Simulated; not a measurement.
## Y2S3 (Pnma): Si_Y, q = +1

How does the lattice of Y2S3 (Pnma) respond to Si_Y at charge +1, and which states lie at the filling edge? The model is a cell of 60 host atoms with 1 Y taken out and 1 Si put in.

Main program and level: unnamed code; plane-wave PAW DFT, PBEsol; relaxation and single points of a defect supercell at fixed charge in a uniform background.

### Step 1. The starting structure

The cell holds 60 atoms: 23 Y, 36 S and 1 Si. Cell: a = 10.539 Å, b = 11.486 Å, c = 10.284 Å, α = 90.0°, β = 90.0°, γ = 90.0°. It derives from Y2S3 (space group Pnma). Nearest the centre at fractional (0.307, 0.417, 0.503): Si27 at 0.00 Å, S11 at 2.80 Å, S31 at 2.80 Å, S19 at 2.80 Å, S39 at 2.80 Å, S14 at 2.81 Å, S34 at 2.81 Å, S29 at 2.81 Å. The cell carries charge +1.

Coordinates:

```xyz
60
Lattice="10.5385 0.0000 0.0000 0.0000 11.4860 0.0000 0.0000 0.0000 10.2840" Properties=species:S:1:pos:R:3 pbc="T T T"
Y     5.1590    0.9572    1.9235
Y    10.4283    0.9572    3.2185
Y     5.3795    2.8715    8.3606
Y     0.1102    2.8715    7.0655
Y     7.3043    2.8715    5.1152
Y     2.0350    2.8715    0.0268
Y     3.2342    0.9572    5.1689
Y     8.5035    0.9572   10.2572
S     5.7479    0.9572    6.4352
S     0.4786    0.9572    8.9909
S     4.7907    2.8715    3.8488
S    10.0600    2.8715    1.2932
S     6.5346    2.8715    0.5723
S     1.2653    2.8715    4.5697
S     4.0039    0.9572    9.7117
S     9.2732    0.9572    5.7144
S     7.6761    0.9572    3.1003
S     2.4068    0.9572    2.0417
S     2.8625    2.8715    7.1837
S     8.1317    2.8715    8.2424
Y     5.1590    4.7858    1.9235
Y    10.4283    4.7858    3.2185
Y     5.3795    6.7002    8.3606
Y     0.1102    6.7002    7.0655
Y     7.3043    6.7002    5.1152
Y     2.0350    6.7002    0.0268
Si    3.2342    4.7858    5.1689
Y     8.5035    4.7858   10.2572
S     5.7479    4.7858    6.4352
S     0.4786    4.7858    8.9909
S     4.7907    6.7002    3.8488
S    10.0600    6.7002    1.2932
S     6.5346    6.7002    0.5723
S     1.2653    6.7002    4.5697
S     4.0039    4.7858    9.7117
S     9.2732    4.7858    5.7144
S     7.6761    4.7858    3.1003
S     2.4068    4.7858    2.0417
S     2.8625    6.7002    7.1837
S     8.1317    6.7002    8.2424
Y     5.1590    8.6145    1.9235
Y    10.4283    8.6145    3.2185
Y     5.3795   10.5289    8.3606
Y     0.1102   10.5289    7.0655
Y     7.3043   10.5289    5.1152
Y     2.0350   10.5289    0.0268
Y     3.2342    8.6145    5.1689
Y     8.5035    8.6145   10.2572
S     5.7479    8.6145    6.4352
S     0.4786    8.6145    8.9909
S     4.7907   10.5289    3.8488
S    10.0600   10.5289    1.2932
S     6.5346   10.5289    0.5723
S     1.2653   10.5289    4.5697
S     4.0039    8.6145    9.7117
S     9.2732    8.6145    5.7144
S     7.6761    8.6145    3.1003
S     2.4068    8.6145    2.0417
S     2.8625   10.5289    7.1837
S     8.1317   10.5289    8.2424
```

Known beforehand: the electronic dielectric constant, (8.76, 8.51, 9.09), and the static one, (17.61, 17.53, 18.94), computed on the host (DFPT, PBEsol).

The cell's shortest repeat is 10.3 Å.

### Step 2. Relaxation, PBEsol

Random displacements of about 0.08 Å break the site symmetry at the start, so that the relaxation can reach a distorted minimum if there is one. Forces are taken at one point at (¼, ¼, ¼). The cell holds 1 electron fewer than the neutral one, with a uniform background that keeps it neutral on the whole.

File qp1.relax/input.yaml:

```yaml
crystal:
  lattice:
    - [10.5385497, 0.0, 0.0]
    - [0.0, 11.48603221, 0.0]
    - [0.0, 0.0, 10.2840407]
  atoms:
    - { symbol: "Y", position: [0.48953918, 0.08333333, 0.18703628] }
    - { symbol: "Y", position: [0.98953918, 0.08333333, 0.31296372] }
    - { symbol: "Y", position: [0.51046082, 0.25, 0.81296372] }
    - { symbol: "Y", position: [0.01046082, 0.25, 0.68703628] }
    - { symbol: "Y", position: [0.69310529, 0.25, 0.49738964] }
    - { symbol: "Y", position: [0.19310529, 0.25, 0.00261036] }
    - { symbol: "Y", position: [0.30689471, 0.08333333, 0.50261036] }
    - { symbol: "Y", position: [0.80689471, 0.08333333, 0.99738964] }
    - { symbol: S, position: [0.54541285, 0.08333333, 0.62574732] }
    - { symbol: S, position: [0.04541285, 0.08333333, 0.87425268] }
    - { symbol: S, position: [0.45458715, 0.25, 0.37425268] }
    - { symbol: S, position: [0.95458715, 0.25, 0.12574732] }
    - { symbol: S, position: [0.62006841, 0.25, 0.05565344] }
    - { symbol: S, position: [0.12006841, 0.25, 0.44434656] }
    - { symbol: S, position: [0.37993159, 0.08333333, 0.94434656] }
    - { symbol: S, position: [0.87993159, 0.08333333, 0.55565344] }
    - { symbol: S, position: [0.72838165, 0.08333333, 0.30147189] }
    - { symbol: S, position: [0.22838165, 0.08333333, 0.19852811] }
    - { symbol: S, position: [0.27161835, 0.25, 0.69852811] }
    - { symbol: S, position: [0.77161835, 0.25, 0.80147189] }
    - { symbol: "Y", position: [0.48953918, 0.41666667, 0.18703628] }
    - { symbol: "Y", position: [0.98953918, 0.41666667, 0.31296372] }
    - { symbol: "Y", position: [0.51046082, 0.58333333, 0.81296372] }
    - { symbol: "Y", position: [0.01046082, 0.58333333, 0.68703628] }
    - { symbol: "Y", position: [0.69310529, 0.58333333, 0.49738964] }
    - { symbol: "Y", position: [0.19310529, 0.58333333, 0.00261036] }
    - { symbol: Si, position: [0.30689471, 0.41666667, 0.50261036] }
    - { symbol: "Y", position: [0.80689471, 0.41666667, 0.99738964] }
    - { symbol: S, position: [0.54541285, 0.41666667, 0.62574732] }
    - { symbol: S, position: [0.04541285, 0.41666667, 0.87425268] }
    - { symbol: S, position: [0.45458715, 0.58333333, 0.37425268] }
    - { symbol: S, position: [0.95458715, 0.58333333, 0.12574732] }
    - { symbol: S, position: [0.62006841, 0.58333333, 0.05565344] }
    - { symbol: S, position: [0.12006841, 0.58333333, 0.44434656] }
    - { symbol: S, position: [0.37993159, 0.41666667, 0.94434656] }
    - { symbol: S, position: [0.87993159, 0.41666667, 0.55565344] }
    - { symbol: S, position: [0.72838165, 0.41666667, 0.30147189] }
    - { symbol: S, position: [0.22838165, 0.41666667, 0.19852811] }
    - { symbol: S, position: [0.27161835, 0.58333333, 0.69852811] }
    - { symbol: S, position: [0.77161835, 0.58333333, 0.80147189] }
    - { symbol: "Y", position: [0.48953918, 0.75, 0.18703628] }
    - { symbol: "Y", position: [0.98953918, 0.75, 0.31296372] }
    - { symbol: "Y", position: [0.51046082, 0.91666667, 0.81296372] }
    - { symbol: "Y", position: [0.01046082, 0.91666667, 0.68703628] }
    - { symbol: "Y", position: [0.69310529, 0.91666667, 0.49738964] }
    - { symbol: "Y", position: [0.19310529, 0.91666667, 0.00261036] }
    - { symbol: "Y", position: [0.30689471, 0.75, 0.50261036] }
    - { symbol: "Y", position: [0.80689471, 0.75, 0.99738964] }
    - { symbol: S, position: [0.54541285, 0.75, 0.62574732] }
    - { symbol: S, position: [0.04541285, 0.75, 0.87425268] }
    - { symbol: S, position: [0.45458715, 0.91666667, 0.37425268] }
    - { symbol: S, position: [0.95458715, 0.91666667, 0.12574732] }
    - { symbol: S, position: [0.62006841, 0.91666667, 0.05565344] }
    - { symbol: S, position: [0.12006841, 0.91666667, 0.44434656] }
    - { symbol: S, position: [0.37993159, 0.75, 0.94434656] }
    - { symbol: S, position: [0.87993159, 0.75, 0.55565344] }
    - { symbol: S, position: [0.72838165, 0.75, 0.30147189] }
    - { symbol: S, position: [0.22838165, 0.75, 0.19852811] }
    - { symbol: S, position: [0.27161835, 0.91666667, 0.69852811] }
    - { symbol: S, position: [0.77161835, 0.91666667, 0.80147189] }
  host:
    repeats: [1, 3, 1]
    atoms:
      - { symbol: "Y", position: [0.48953918, 0.25, 0.18703628] }
      - { symbol: "Y", position: [0.98953918, 0.25, 0.31296372] }
      # ... 18 more atoms of the perfect host
total_charge: 1
basis:
  ecutwfc: 420
  xc_grid: 2
hamiltonian:
  xc: pbesol
kpoints:
  mp_grid: { grid: [1, 1, 1], shift: [0.25, 0.25, 0.25] }
scf:
  occupations: { method: fixed }
  max_iter: 100
output:
  forces: true
  charged_corrections:
    epsilon: [8.76, 8.51, 9.09]
    static_epsilon: [17.61, 17.53, 18.94]
    defect_position: [0.308155, 0.416667, 0.504586]
relax:
  f_tol: 0.02
  max_steps: 80
  random_displacement: { amplitude: 0.08, seed: 4651 }
checkpoint:
  write: "../qp1.relax.run"
  compress: false
  write_wavefunctions: true
  write_every: 100000
```

The run is started by

```sh
$ dft run input.yaml --threads 4 --pin off --max-ram 6594MiB --backend cpu --events-out ev --progress --plain --runs-dir out
```

Numbers of over 12 decimals in the logs are rounded to 6 here.

The program printed:

```text
[... repeated set-up lines and file paths are left out, and long positions are rounded to six places ...]
Engine: dft, x86_64-unknown-linux-gnu
Pseudopotentials: kind: paw
Pseudopotential: Y, paw, valence charge 11, recommended cutoff 420 eV (normal), Y.paw
Pseudopotential: S, paw, valence charge 6, recommended cutoff 420 eV (normal), S.paw
Pseudopotential: Si, paw, valence charge 4, recommended cutoff 420 eV (normal), Si.paw
Functional definition: PBEsol
  exchange = pbesol_x
  correlation = pbesol_c
Crystal: 60 atoms, lattice volume = 1244.843 Å³
Basis set: ecut = 420 eV, 24355 PW (Γ), exchange–correlation on 144×160×144 points (8 copies of the dense FFT grid, shifted against one another)
Bands: 296, of which v1, the nominal top of the filled ones, is band 236 counted from 1 (235 counted from 0)
Symmetry: 1 space group operations
k-points: 1
Non-local potential: Y, projectors of the file, l = 0: 3, l = 1: 2, l = 2: 2, l = 3: 1
Non-local potential: S, projectors of the file, l = 0: 2, l = 1: 2, l = 2: 2
Non-local potential: Si, projectors of the file, l = 0: 2, l = 1: 2, l = 2: 2
PAW form: soft (Blöchl's): semilocal exchange-correlation on the pseudo side does not see the compensation charge
PAW frozen core: Y, regenerated for the run's functional, and the local potential with it (the file was generated under x = pbe(κ = 0.804, μ = 0.219515), c = pbe(β = 0.066725))
PAW frozen core: S, regenerated for the run's functional, and the local potential with it (the file was generated under x = pbe(κ = 0.804, μ = 0.219515), c = pbe(β = 0.066725))
PAW frozen core: Si, regenerated for the run's functional, and the local potential with it (the file was generated under x = pbe(κ = 0.804, μ = 0.219515), c = pbe(β = 0.066725))
PAW one-centre angular grid: Y, 590 points (default); XC on 64 Gauss nodes
PAW one-centre angular grid: S, 110 points (default); XC on 64 Gauss nodes
PAW one-centre angular grid: Si, 110 points (default); XC on 64 Gauss nodes
Initial density: superposition of atomic densities (neutral atoms scaled as one to the charged cell's electrons: chi_scale 0, normalization atom), corrected by the library's trained network
Initial wavefunctions: pseudopotential atomic-orbital guess
Functional: x = pbesol(κ = 0.804, μ = 0.123457), c = pbesol(β = 0.046)
SCF iter   1: F=—  HF=-119895.866390 eV  |F-HF|=—  |Δ(HF+E_count)|=         —  Δρ=7.54e-3  dr2=1.37e0  ethr=1.77e-3  ⟨swp⟩=4.0  Hψ=945  notcnv=0  defer=58
preconditioner: auto → Resta (q_TF=auto, 2.321 Å⁻¹)  ε∞=5.9  [insulator: Δε(μ)=0.088 eV  Ē_g=8.039 eV  n_scr=260 (ndim 8)  ℏωp=17.9 eV  f_vac=0.000  ε∞_Penn≈5.9]
SCF iter   2: F=—  HF=-119895.583319 eV  |F-HF|=—  |Δ(HF+E_count)|=   2.83e-1  Δρ=3.05e-3  dr2=2.70e-1  ethr=2.90e-4  ⟨swp⟩=2.0  Hψ=420  notcnv=0  defer=58
SCF iter   3: F=—  HF=-119895.583374 eV  |F-HF|=—  |Δ(HF+E_count)|=   5.57e-5  Δρ=2.45e-3  dr2=2.27e-1  ethr=5.72e-5  ⟨swp⟩=2.0  Hψ=350  notcnv=0  defer=58
SCF iter   4: F=—  HF=-119895.560879 eV  |F-HF|=—  |Δ(HF+E_count)|=   2.25e-2  Δρ=1.00e-3  dr2=2.42e-2  ethr=4.81e-5  ⟨swp⟩=1.0  Hψ=315  notcnv=0  defer=58
SCF iter   5: F=—  HF=-119895.562290 eV  |F-HF|=—  |Δ(HF+E_count)|=   1.41e-3  Δρ=1.22e-3  dr2=7.00e-2  ethr=5.13e-6  ⟨swp⟩=2.0  Hψ=350  notcnv=0  defer=58  recentre
SCF iter   6: F=—  HF=-119895.560819 eV  |F-HF|=—  |Δ(HF+E_count)|=   1.47e-3  Δρ=6.44e-4  dr2=1.64e-2  ethr=5.13e-6  ⟨swp⟩=2.0  Hψ=349  notcnv=0  defer=58
SCF iter   7: F=—  HF=-119895.559791 eV  |F-HF|=—  |Δ(HF+E_count)|=   1.03e-3  Δρ=1.22e-4  dr2=5.72e-4  ethr=3.46e-6  ⟨swp⟩=2.0  Hψ=241  notcnv=0  defer=56
SCF iter   8: F=—  HF=-119895.560342 eV  |F-HF|=—  |Δ(HF+E_count)|=   5.50e-4  Δρ=3.19e-5  dr2=2.85e-5  ethr=1.21e-7  ⟨swp⟩=2.0  Hψ=348  notcnv=0  defer=56
SCF iter   9: F=-119895.560341 eV  HF=-119895.560343 eV  |F-HF|=1.40e-6  |Δ(HF+E_count)|=   1.24e-6  Δρ=1.21e-5  dr2=3.38e-6  ethr=2.12e-9  ⟨swp⟩=4.0  Hψ=762  notcnv=0
SCF 1 converged in 9 iterations: F = -119895.560341 eV  dr2 = 3.38e-6
  greatest PAW one-centre occupation: 0.993 electrons in one spin orbital (limit 2), on the Y atom at site 21 (counted from 0), in its partial waves of l = 0
relax step   1: F+E_penalty+E_count = -119895.56034145 eV  Δ(F+E_penalty+E_count) = +0.000e0 eV  max|allowed force component| = 1.084e0 eV/Å  Δτ_max = 0.0000 Å  (9 SCF iters, dr2 threshold 1.00e-5 eV, accepted)
[... the SCF cycles and remarks between the steps are left out from here to the last step ...]
relax step   2: F+E_penalty+E_count = -119896.49688144 eV  Δ(F+E_penalty+E_count) = -9.365e-1 eV  max|allowed force component| = 9.475e-1 eV/Å  Δτ_max = 0.1949 Å  (7 SCF iters, dr2 threshold 7.34e-5 eV, accepted)
relax step   3: F+E_penalty+E_count = -119897.22264019 eV  Δ(F+E_penalty+E_count) = -7.258e-1 eV  max|allowed force component| = 1.074e0 eV/Å  Δτ_max = 0.2000 Å  (12 SCF iters, dr2 threshold 5.61e-5 eV, accepted)
relax step   4: F+E_penalty+E_count = -119897.63260877 eV  Δ(F+E_penalty+E_count) = -4.100e-1 eV  max|allowed force component| = 9.150e-1 eV/Å  Δτ_max = 0.1951 Å  (10 SCF iters, dr2 threshold 1.00e-4 eV, accepted)
relax step   5: F+E_penalty+E_count = -119898.05615506 eV  Δ(F+E_penalty+E_count) = -4.235e-1 eV  max|allowed force component| = 7.354e-1 eV/Å  Δτ_max = 0.1952 Å  (6 SCF iters, dr2 threshold 1.00e-4 eV, accepted)
relax step   6: F+E_penalty+E_count = -119898.24750203 eV  Δ(F+E_penalty+E_count) = -1.913e-1 eV  max|allowed force component| = 9.027e-1 eV/Å  Δτ_max = 0.1972 Å  (5 SCF iters, dr2 threshold 1.00e-4 eV, accepted)
relax step   7: F+E_penalty+E_count = -119898.34880348 eV  Δ(F+E_penalty+E_count) = -1.013e-1 eV  max|allowed force component| = 3.625e-1 eV/Å  Δτ_max = 0.1127 Å  (5 SCF iters, dr2 threshold 1.00e-4 eV, accepted)
relax step   8: F+E_penalty+E_count = -119898.39770503 eV  Δ(F+E_penalty+E_count) = -4.890e-2 eV  max|allowed force component| = 1.762e-1 eV/Å  Δτ_max = 0.0690 Å  (5 SCF iters, dr2 threshold 2.12e-5 eV, accepted)
relax step   9: F+E_penalty+E_count = -119898.46644290 eV  Δ(F+E_penalty+E_count) = -6.874e-2 eV  max|allowed force component| = 3.212e-1 eV/Å  Δτ_max = 0.1795 Å  (6 SCF iters, dr2 threshold 5.01e-6 eV, accepted)
relax step  10: F+E_penalty+E_count = -119898.50246174 eV  Δ(F+E_penalty+E_count) = -3.602e-2 eV  max|allowed force component| = 6.421e-1 eV/Å  Δτ_max = 0.0866 Å  (5 SCF iters, dr2 threshold 2.44e-5 eV, accepted)
relax step  11: F+E_penalty+E_count = -119898.62740857 eV  Δ(F+E_penalty+E_count) = -1.249e-1 eV  max|allowed force component| = 2.513e-1 eV/Å  Δτ_max = 0.2000 Å  (5 SCF iters, dr2 threshold 1.00e-4 eV, accepted)
relax step  12: F+E_penalty+E_count = -119898.63281511 eV  Δ(F+E_penalty+E_count) = -5.407e-3 eV  max|allowed force component| = 1.750e-1 eV/Å  Δτ_max = 0.0963 Å  (5 SCF iters, dr2 threshold 9.67e-6 eV, accepted)
relax step  13: F+E_penalty+E_count = -119898.64685226 eV  Δ(F+E_penalty+E_count) = -1.404e-2 eV  max|allowed force component| = 1.558e-1 eV/Å  Δτ_max = 0.0604 Å  (5 SCF iters, dr2 threshold 4.69e-6 eV, accepted)
relax step  14: F+E_penalty+E_count = -119898.64885955 eV  Δ(F+E_penalty+E_count) = -2.007e-3 eV  max|allowed force component| = 3.945e-2 eV/Å  Δτ_max = 0.0169 Å  (4 SCF iters, dr2 threshold 1.18e-5 eV, accepted)
SCF iter   1: F=—  HF=-119898.649104 eV  |F-HF|=—  |Δ(HF+E_count)|=         —  Δρ=2.22e-4  dr2=7.55e-4  ethr=2.10e-6  ⟨swp⟩=5.0  Hψ=549  notcnv=0  defer=58
SCF iter   2: F=—  HF=-119898.648948 eV  |F-HF|=—  |Δ(HF+E_count)|=   1.56e-4  Δρ=1.16e-4  dr2=1.64e-4  ethr=1.60e-7  ⟨swp⟩=2.0  Hψ=514  notcnv=0  defer=58
SCF iter   3: F=—  HF=-119898.648920 eV  |F-HF|=—  |Δ(HF+E_count)|=   2.73e-5  Δρ=2.02e-5  dr2=4.96e-6  ethr=3.48e-8  ⟨swp⟩=2.0  Hψ=443  notcnv=0  defer=52
SCF iter   4: F=—  HF=-119898.649433 eV  |F-HF|=—  |Δ(HF+E_count)|=   5.13e-4  Δρ=3.86e-6  dr2=2.68e-7  ethr=1.05e-9  ⟨swp⟩=2.0  Hψ=457  notcnv=0  defer=52
SCF iter   5: F=-119898.649433 eV  HF=-119898.649433 eV  |F-HF|=4.45e-9  |Δ(HF+E_count)|=   2.34e-8  Δρ=1.10e-6  dr2=2.44e-8  ethr=2.12e-11  ⟨swp⟩=4.0  Hψ=880  notcnv=0
SCF 15 converged in 5 iterations: F = -119898.649433 eV  dr2 = 2.44e-8
relax step  15: F+E_penalty+E_count = -119898.64943315 eV  Δ(F+E_penalty+E_count) = -5.736e-4 eV  max|allowed force component| = 1.666e-2 eV/Å  Δτ_max = 0.0096 Å  (5 SCF iters, accepted)
NSCF: frozen V_eff on 1 k-points
the band table was solved once a step of the walk had ended and its energy, with any forces and stress, was formed, with the checks that follow a solve (1321 applications of the Hamiltonian). They found nothing against the state; [...]
SCF converged after 5 iterations
Free energy (F): -119898.649433 eV
Harris-Foulkes:  -119898.649433 eV  (|F-HF|=4.45e-9)
Internal energy: -119898.649433 eV  (E = F + TS)
E sigma→0 (E₀):  -119898.649433 eV
Fermi energy:    8.960035 eV
--- Per-component energies (eV) ---
  E_band       = -2059.368776
  E_kinetic    = 10951.256050
  E_local      = -16631.985451  (includes V_loc(G=0)·N_el)
  E_nonlocal   = 2223.800948
  E_hartree    = 5325.248174
  E_xc         = -7516.723330
  E_vxc        = -7819.571449  (∫ρ·V_xc dr)
  E_paw        = -85315.898292  (= ΣΔE_a)
  E_vpaw       = -1433.363625  (= ΣTr[D̂ρ^β])
  E_aug_tail   = 0.000118  (compensation charges beyond the density's cutoff)
  E_ewald      = -28940.031160
  E_core_change = 5.683509  (= ΣΔE_core)
  E_smearing   = -0.000000  (= −TS)
  E_closure    = 0.000000  (closes the sum)
  E_deformation_potential = 16.695727  (in the stress; not in F)
  Σ components = -119898.649433   (vs F -119898.649433, Δ=0.00e0)
--- Forces (eV/Å), atoms counted from 1 ---
  atom   1  Y      0.00134147    -0.00019013     0.00235930
  atom   2  Y      0.00003332    -0.00088148    -0.00030543
  [... 8 atoms left out ...]
  atom  11  S      0.00160067    -0.00904977     0.00274074
  [... 2 atoms left out ...]
  atom  14  S     -0.00166863    -0.00080281    -0.00175045
  [... 4 atoms left out ...]
  atom  19  S      0.00309525     0.00465422    -0.00731706
  [... 1 atom left out ...]
  atom  21  Y     -0.00339416     0.00633564    -0.00698389
  [... 5 atoms left out ...]
  atom  27  Si    -0.00137360    -0.00307016    -0.00508546
  [... 1 atom left out ...]
  atom  29  S     -0.00780422     0.00140655    -0.00450493
  [... 1 atom left out ...]
  atom  31  S     -0.00138940     0.00012725    -0.00023156
  [... 2 atoms left out ...]
  atom  34  S      0.00224976    -0.00189442    -0.00222602
  [... 3 atoms left out ...]
  atom  38  S      0.00221758     0.00059614     0.00169537
  atom  39  S     -0.01666206    -0.00851653     0.00331858
  [... 21 atoms left out ...]
  max |Σ_I F_I| component: 2.81e-5 eV/Å
--- Charged-cell corrections in eV (Makov–Payne, q = +1.000 e, ε = [17.610, 17.530, 18.940]) ---
  F (periodic)     = -119898.649433  (uncorrected; the corrections below are reported, never added to it)
  E_corr1          = +0.104802  (monopole, q²α_M/2ε̄L, of the cell on which ε is isotropic)
  F Makov-Payne    = -119898.544631  (F + E_corr1; no measured alignment; for a localised charge, not one spread in a band: unchecked)
  no potential alignment in this run, which stands beside a crystal: run the host's input off dft write-host-input, and read the two finished runs by dft place-levels (neither reads a slab, a wire or a sheet, whose cell leaves a vacuum)
--- Band table (eV) ---
  k-point 0: bands = ["-32.9270", "-32.9185", "-32.8479", "-32.8382", [... 288 left out ...] "13.4491", "13.4780", "13.4994", "13.5208"]
--- Relaxed structure (15 steps of the walk, 15 accepted, 0 SCFs on fresh bases) ---
  F+E_penalty+E_count = -119898.64943315 eV   max|allowed force component| = 1.666e-2 eV/Å
  atoms:
    - { symbol: Y, position: [0.488921, 0.078696, 0.179895] }
    - { symbol: Y, position: [0.986017, 0.085519, 0.314597] }
    [... 8 atoms left out ...]
    - { symbol: S, position: [0.429833, 0.284094, 0.405725] }
    [... 2 atoms left out ...]
    - { symbol: S, position: [0.115539, 0.245399, 0.447730] }
    [... 4 atoms left out ...]
    - { symbol: S, position: [0.285334, 0.249470, 0.697618] }
    [... 1 atom left out ...]
    - { symbol: Y, position: [0.485016, 0.423215, 0.191725] }
    [... 5 atoms left out ...]
    - { symbol: Si, position: [0.367774, 0.385779, 0.580937] }
    [... 1 atom left out ...]
    - { symbol: S, position: [0.562679, 0.413691, 0.640011] }
    [... 1 atom left out ...]
    - { symbol: S, position: [0.458358, 0.590754, 0.367460] }
    [... 2 atoms left out ...]
    - { symbol: S, position: [0.111345, 0.592788, 0.440632] }
    [... 3 atoms left out ...]
    - { symbol: S, position: [0.223466, 0.417742, 0.192336] }
    - { symbol: S, position: [0.291844, 0.546800, 0.660584] }
    [... 21 atoms left out ...]
```

Run time: 67 s. Hardware: 4 threads of AMD EPYC 9R45, shared host; peak memory 2.3 GiB.

(Part 1 of 3 ends here.)

[Logs are printed without paths, hosts, clocks, repeated set-up lines and the standing remarks that a program may print on its own settings, such as how far it seeks lower states.]

[Hosts, paths, dates, database ids (printed as entryN), source tags and the programs' standing remarks are cut or masked in the printed files.]

[A defect's name tells the site on which it was built; relaxed atoms can leave that site.]

[For some hosts the program warned that the k-mesh of the response run may be too coarse for force constants and the static dielectric constant; such warnings are not shown here.]
